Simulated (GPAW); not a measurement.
Computed results, one entry a study.

```json
{"subject": "Monolayer T-SnS2, strain -3 %: surface electronic structure", "lattice_ang": [[3.5298, 0.0, 0.0], [-1.7649, 3.0569, 0.0], [0.0, 0.0, 17.934]], "atoms": [["S", 0.3333, 0.6667, 0.5843], ["Sn", 0.0, 0.0, 0.5], ["S", 0.6667, 0.3333, 0.4157]], "method": "DFT, PBEsol, PAW datasets of GPAW, plane waves, scalar-relativistic", "program": "GPAW 26.7.0", "settings_of_one_run": "cutoff 420 eV, 12×12×1 k-mesh, Fermi-Dirac occupations, smearing width 0.02 eV, gpaw pw, DOS method Gaussian, spectral half width 0.2 eV, supercell matrix ([1, 0, 0], [0, 1, 0], [0, 0, 1]), primitive lattice ([3.52983, 0.0, 0.0], [-1.764915, 3.056922, 0.0], [0.0, 0.0, 17.934]) Å, weights of the smooth orbitals' Fourier coefficients, renormalised", "cost": "2 runs, 2.8 min in all on 2 MPI ranks of Intel Xeon at 2.80GHz (Skylake/Cascade Lake), shared host (the runs of this entry)", "notes": "Spin–orbit coupling is left out, which matters for the heavy atoms here. The affinity uses the Kohn–Sham gap, which is too small, so the true affinity is lower and the true ionisation potential usually higher.", "results": {"ionisation_potential": "6.46 eV", "electron_affinity_kohn_sham": "5.03 eV"}}
```

```json
{"subject": "Angle-resolved view of monolayer T-SnS2, strain -1 %", "lattice_ang": [[3.6026, 0.0, 0.0], [-1.8013, 3.12, 0.0], [0.0, 0.0, 17.934]], "atoms": [["S", 0.3333, 0.6667, 0.5829], ["Sn", 0.0, 0.0, 0.5], ["S", 0.6667, 0.3333, 0.4171]], "method": "DFT, PBEsol, PAW datasets of GPAW, plane waves, scalar-relativistic", "program": "GPAW 26.7.0", "settings_of_one_run": "cutoff 420 eV, 12×12×1 k-mesh, Fermi-Dirac occupations, smearing width 0.02 eV, gpaw pw, DOS method Gaussian, spectral half width 0.08 eV, supercell matrix ([1, 0, 0], [0, 1, 0], [0, 0, 1]), primitive lattice ([3.60261, 0.0, 0.0], [-1.801305, 3.119952, 0.0], [0.0, 0.0, 17.934]) Å, weights of the smooth orbitals' Fourier coefficients, renormalised", "cost": "2 runs, 2.7 min in all on 2 MPI ranks of Intel Xeon at 2.80GHz (Skylake/Cascade Lake), shared host (the runs of this entry)", "notes": "Spin–orbit coupling is left out, which matters for the heavy atoms here. The affinity uses the Kohn–Sham gap, which is too small, so the true affinity is lower and the true ionisation potential usually higher.", "results": {"ionisation_potential": "6.67 eV", "electron_affinity_kohn_sham": "5.15 eV"}}
```

[Logs are printed without paths, hosts, clocks, repeated set-up lines and the standing remarks that a program may print on its own settings, such as how far it seeks lower states.]

[Hosts, paths, dates, database ids (printed as entryN), source tags and the programs' standing remarks are cut or masked in the printed files.]

[Maps of the electrostatic potential energy from the unnamed code leave out the sawtooth potential of an applied field or a dipole correction, so their vacuum need not be flat; work functions include it.]
